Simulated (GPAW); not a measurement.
# Cost against accuracy in the optics of Mg2C3

Settings are changed, step by step, from a base run on Mg2C3.

Calculated with GPAW 26.7.0; DFT, RPBE, plane-wave PAW (GPAW data sets), scalar-relativistic, RPA, optical limit.

**1. Starting point**

The structure is monoclinic, space group C2/m (No. 12). The conventional cell has a = 4.831 Å, b = 4.700 Å, c = 4.987 Å, α = 90.00°, β = 104.25°, γ = 90.00°. Nearest to Mg lie 6 C at 2.24 to 2.55 Å. Nearest to C lie 2 C at 1.34 Å and 2 Mg at 2.35 Å. Nearest to C lie 1 C at 1.34 Å and 5 Mg at 2.24 to 2.55 Å. Farther neighbours are not listed.

Coordinates:

```xyz
5
Lattice="2.4155 -2.3500 0.0000 2.4155 2.3500 0.0000 -1.2271 0.0000 4.8333" Properties=species:S:1:pos:R:3 pbc="T T T"
Mg   -0.0561    0.0000    3.8613
Mg    3.6601    0.0000    0.9720
C     1.8020    0.0000    2.4166
C     2.4808    0.0000    3.5694
C     1.1231    0.0000    1.2639
```

**2. Bands for the response**

At the fixed density, many empty bands are solved on the mesh of the response, since the spectrum sums over them.

This step: DFT, RPBE, plane-wave PAW (GPAW data sets), scalar-relativistic, bands at fixed density (GPAW 26.7.0).

Contents of nscf.py:

```python
from ase.dft.bandgap import bandgap
from gpaw import GPAW, FermiDirac

calc = GPAW('gs.gpw').fixed_density(kpts={'size': (8, 8, 6), 'gamma': True}, nbands=41, convergence={'bands': 35},
                                    occupations=FermiDirac(0.001), txt='nscf.txt')
print('gap (eV)', bandgap(calc, output=None)[0])
print('direct gap (eV)', bandgap(calc, direct=True, output=None)[0])
calc.write('full.gpw', mode='all')
```

Run with:

```
$ OMP_NUM_THREADS=1 python nscf.py
```

Numbers of over 12 decimals in the logs are rounded to 6 here.

Log:

```text
Diagonalizing LCAO Hamiltonian
Converting LCAO to pw mode
convergence criteria:
- Maximum integral of absolute [eigenst]ate change: 4e-08 eV^2 / valence electron
maximum number of iterations: 150

SCF iterations
|iter     |      energy | eigst |  dens |
|iter:   1||             | +2.86 |       |
|iter:   2||             | +2.17 |       |
|iter:   3||             | +1.66 |       |
[...]
|iter:  21||             | -6.59 |       |
|iter:  22||             | -6.99 |       |
|iter:  23||             | -7.41c|       |
SCF steps: 23
  __  _  _
 | _ |_)|_||  |
 |__||  | ||/\| - 26.7.0

Versions:
  Python: 3.12.14
  ASE:    3.29.0
  Numpy:  2.5.5
  Scipy:  1.18.1
  Libxc:  7.0.0

Input parameters:
  mode=PW(ecut=500.0),
  convergence={'bands': 35},
  gpts=array([18, 18, 27]),
  kpts=MonkhorstPack(size=(8, 8, 6), gamma=True),
  maxiter=150,
  nbands=41,
  occupations=Occupations(name='fermi-dirac', width=0.001, fixmagmom=False),
  parallel={},
  xc=XC(name='RPBE')

--- standard output ---
gap (eV) 1.756481
direct gap (eV) 2.448635
```

Run time: 3.3 min. Hardware: 1 thread of Arm Neoverse V2, shared host; peak memory 0.3 GiB.

Read-outs, printed or worked out from the files:

* gap on the k-mesh: 1.756 eV
* direct gap on the mesh: 2.449 eV

**3. Dielectric function, RPA**

Local fields let the induced charge screen the field inside the cell, which as a rule lowers ε, most along directions where the density is uneven.

This step: DFT, RPBE, plane-wave PAW (GPAW data sets), scalar-relativistic, RPA, optical limit (GPAW 26.7.0).

Contents of df.py:

```python
from gpaw.response.df import DielectricFunction

df = DielectricFunction('full.gpw', frequencies={'type': 'nonlinear', 'domega0': 0.03, 'omega2': 8},
                        ecut=50,
                        eta=0.2,
                        nbands=35,
                        txt='df.txt')
for direction in ['x', 'y', 'z']:
    df.get_dielectric_function(xc='RPA', direction=direction, filename=f'df_{direction}.csv')
```

Run with:

```
$ OMP_NUM_THREADS=1 python df.py
```

Log:

```text
Using integrator: PointIntegrator
NonLinearFrequencyDescriptor(from 0.000 to 99.342 eV, 540 points)
Nonperiodic BCs:  [False False False]
Using integrator: PointIntegrator
NonLinearFrequencyDescriptor(from 0.000 to 99.342 eV, 540 points)
Nonperiodic BCs:  [False False False]

Calculating chi0 body with:
    Ground state adapter containing:
    Number of spins: 1
    Number of kpoints: 384
    Number of irreducible kpoints: 114
    Number of completely occupied states: 16
    Number of partially occupied states: 16

    Linear response parametrization:
    q_c: [0.0, 0.0, 0.0]
[...]
Calculating chi0 optical extensions with:
    Ground state adapter containing:
    Number of spins: 1
    Number of kpoints: 384
    Number of irreducible kpoints: 114
    Number of completely occupied states: 16
    Number of partially occupied states: 16

    Linear response parametrization:
    Number of frequency points: 540
    Planewave cutoff: 50.0
    Number of bands: 35
    Number of planewaves: 39
    Broadening (eta): 0.2
Integrating chi0 head and wings.

Symmetries of q_c:
    Direct symmetries (Uq -> q): 4
    Indirect symmetries (TUq -> q): 0
In total 4 allowed symmetries.

114 groups of equivalent kpoints. 70.3125% reduction.

Integral kind: spectral function wings
```

Wall time 16 s (1 thread); peak memory 0.25 GiB.

Numbers from this step:

```
electronic dielectric constant ε∞, mean over x, y and z (by symmetry where fewer were run) : 6.743
```

Sum at mesh points, not converged in k; values under the direct gap are tails of Lorentzian lines. The Im ε by photon energy; read off at these points:

```
photon energy (eV)   E ∥ x   E ∥ y   E ∥ z
              0.00       0       0       0
              0.50  0.0470  0.0308  0.0929
              1.00   0.105  0.0680   0.210
              1.50   0.193   0.123   0.401
              2.00   0.378   0.228   0.829
              2.50    1.09   0.551    2.66
              3.00    3.45    1.98    8.07
              3.50    5.70    4.95    16.1
              4.00    6.77    4.87    13.8
              4.38    8.23    4.76    11.2
              4.50    8.15    4.56    10.5
              5.00    7.06    3.23    7.48
              5.50    5.95    2.58    6.45
              6.00    3.92    2.06    6.04
              6.50    3.51    2.40    5.62
              7.00    3.56    3.64    5.32
              7.50    3.77    4.57    4.37
              7.67    3.80    4.75    4.01
              8.00    4.31    4.57    3.50
              8.50    3.79    4.14    2.77
              9.00    4.58    3.97    2.32
              9.28    4.62    3.82    2.22
              9.50    4.59    3.88    2.24
             10.00    4.30    3.69    3.07
             10.50    3.22    3.56    2.98
             11.00    2.64    3.66    2.72
             11.50    2.19    3.34    2.00
             12.00    1.84    3.14    1.85
             12.50    1.80    2.90    1.67
             13.00    1.49    2.54    1.56
             13.50    1.46    2.18    1.34
             14.00    1.29    1.52    1.27
             14.50    1.28    1.43    1.17
```

**4. Coarser mesh, 6×6×4**

A change of the response mesh tests the sum over the zone.

This step: DFT, RPBE, plane-wave PAW (GPAW data sets), scalar-relativistic, bands at fixed density (GPAW 26.7.0).

nscf.py: that of step 2 with these lines changed.

```diff
@@ -3,3 +3,3 @@
 
-calc = GPAW('gs.gpw').fixed_density(kpts={'size': (8, 8, 6), 'gamma': True}, nbands=41, convergence={'bands': 35},
+calc = GPAW('gs.gpw').fixed_density(kpts={'size': (6, 6, 4), 'gamma': True}, nbands=41, convergence={'bands': 35},
                                     occupations=FermiDirac(0.001), txt='nscf.txt')
```

Run with:

```
$ OMP_NUM_THREADS=1 python nscf.py
```

Log:

```text
Diagonalizing LCAO Hamiltonian
Converting LCAO to pw mode
convergence criteria:
- Maximum integral of absolute [eigenst]ate change: 4e-08 eV^2 / valence electron
maximum number of iterations: 150

SCF iterations
|iter     |      energy | eigst |  dens |
|iter:   1||             | +2.85 |       |
|iter:   2||             | +2.17 |       |
|iter:   3||             | +1.65 |       |
[...]
|iter:  22||             | -6.67 |       |
|iter:  23||             | -7.08 |       |
|iter:  24||             | -7.56c|       |
SCF steps: 24
  __  _  _
 | _ |_)|_||  |
 |__||  | ||/\| - 26.7.0

Versions:
  Python: 3.12.14
  ASE:    3.29.0
  Numpy:  2.5.5
  Scipy:  1.18.1
  Libxc:  7.0.0

Input parameters:
  mode=PW(ecut=500.0),
  convergence={'bands': 35},
  gpts=array([18, 18, 27]),
  kpts=MonkhorstPack(size=(6, 6, 4), gamma=True),
  maxiter=150,
  nbands=41,
  occupations=Occupations(name='fermi-dirac', width=0.001, fixmagmom=False),
  parallel={},
  xc=XC(name='RPBE')

--- standard output ---
gap (eV) 1.756481
direct gap (eV) 2.448635
```

Elapsed: 93 s, on 1 thread; peak memory 0.21 GiB.

Against step 2 (now k-mesh 6×6×4), the gap on the k-mesh stays at 1.76 eV.

**5. Dielectric function on the coarser mesh, 6×6×4**

This step: DFT, RPBE, plane-wave PAW (GPAW data sets), scalar-relativistic, RPA, optical limit (GPAW 26.7.0).

df.py: that of step 3 with these lines changed.

```diff
@@ -7,3 +7,3 @@
                         txt='df.txt')
-for direction in ['x', 'y', 'z']:
+for direction in ['x']:
     df.get_dielectric_function(xc='RPA', direction=direction, filename=f'df_{direction}.csv')
```

Run with:

```
$ OMP_NUM_THREADS=1 python df.py
```

Log:

```text
Using integrator: PointIntegrator
NonLinearFrequencyDescriptor(from 0.000 to 99.342 eV, 540 points)
Nonperiodic BCs:  [False False False]
Using integrator: PointIntegrator
NonLinearFrequencyDescriptor(from 0.000 to 99.342 eV, 540 points)
Nonperiodic BCs:  [False False False]

Calculating chi0 body with:
    Ground state adapter containing:
    Number of spins: 1
    Number of kpoints: 144
    Number of irreducible kpoints: 47
    Number of completely occupied states: 16
    Number of partially occupied states: 16

    Linear response parametrization:
    q_c: [0.0, 0.0, 0.0]
[...]
Calculating chi0 optical extensions with:
    Ground state adapter containing:
    Number of spins: 1
    Number of kpoints: 144
    Number of irreducible kpoints: 47
    Number of completely occupied states: 16
    Number of partially occupied states: 16

    Linear response parametrization:
    Number of frequency points: 540
    Planewave cutoff: 50.0
    Number of bands: 35
    Number of planewaves: 39
    Broadening (eta): 0.2
Integrating chi0 head and wings.

Symmetries of q_c:
    Direct symmetries (Uq -> q): 4
    Indirect symmetries (TUq -> q): 0
In total 4 allowed symmetries.

47 groups of equivalent kpoints. 67.361111% reduction.

Integral kind: spectral function wings
```

The job ended after 8.3 s (1 thread; peak memory 0.24 GiB).

This step gave:

```
electronic dielectric constant ε∞ along x : 6.109
```

The sum runs over mesh points 0.32 Å⁻¹ apart with no interpolation, so peaks are partly noise of the mesh, and static values can be far off.

The runs together. Im ε against photon energy; read off at these points:

| photon energy (eV) | base run | dielectric function on the coarser mesh, 6×6×4 |
| --- | --- | --- |
| 0.00 | 0 | 0 |
| 0.50 | 0.0470 | 0.0437 |
| 1.00 | 0.105 | 0.0974 |
| 1.50 | 0.193 | 0.180 |
| 2.00 | 0.378 | 0.361 |
| 2.50 | 1.09 | 1.20 |
| 3.00 | 3.45 | 2.41 |
| 3.50 | 5.70 | 4.80 |
| 4.00 | 6.77 | 7.11 |
| 4.38 | 8.23 | 6.40 |
| 4.50 | 8.15 | 7.11 |
| 4.89 | 7.04 | 9.21 |
| 5.00 | 7.06 | 8.70 |
| 5.50 | 5.95 | 5.49 |
| 6.00 | 3.92 | 3.62 |
| 6.50 | 3.51 | 3.09 |
| 7.00 | 3.56 | 3.99 |
| 7.50 | 3.77 | 4.22 |
| 8.00 | 4.31 | 4.20 |
| 8.50 | 3.79 | 4.08 |
| 9.00 | 4.58 | 4.12 |
| 9.28 | 4.62 | 4.11 |
| 9.50 | 4.59 | 4.67 |
| 10.00 | 4.30 | 4.16 |
| 10.50 | 3.22 | 3.58 |
| 11.00 | 2.64 | 2.43 |
| 11.50 | 2.19 | 2.01 |
| 12.00 | 1.84 | 2.02 |
| 12.50 | 1.80 | 1.69 |
| 13.00 | 1.49 | 1.52 |
| 13.50 | 1.46 | 1.40 |
| 14.00 | 1.29 | 1.48 |
| 14.50 | 1.28 | 1.30 |

ε∞ along x goes from 6.28 to 6.11, in 47 % of the base run's time with the bands' step included (this step alone took 8.3 s, against 16 s). The two runs hold different numbers of directions, so their times don't compare closely.

**6. Summary of results**

```
electronic dielectric constant ε∞, mean over x, y and z (by symmetry where fewer were run) (RPA) : 6.74
```

ε∞ moves in “dielectric function on the coarser mesh, 6×6×4, E ∥ x” (-3 %). On the mesh the gap is 1.76 eV and the least direct gap 2.45 eV, so on this mesh the band edges lie at different points. Excitons and phonon-assisted transitions are missing; RPBE gaps are as a rule too small, which pulls the onset down and ε∞ up. In the base run the sum runs over mesh points 0.24 Å⁻¹ apart with no interpolation, so peaks are partly noise of the mesh and static values carry its error.

[Machine, clock and banner lines and Python warnings are left out of the logs.]

[Logs are printed without paths, hosts, clocks, repeated set-up lines and the standing remarks that a program may print on its own settings, such as how far it seeks lower states.]

[Hosts, paths, dates, database ids (printed as entryN), source tags and the programs' standing remarks are cut or masked in the printed files.]
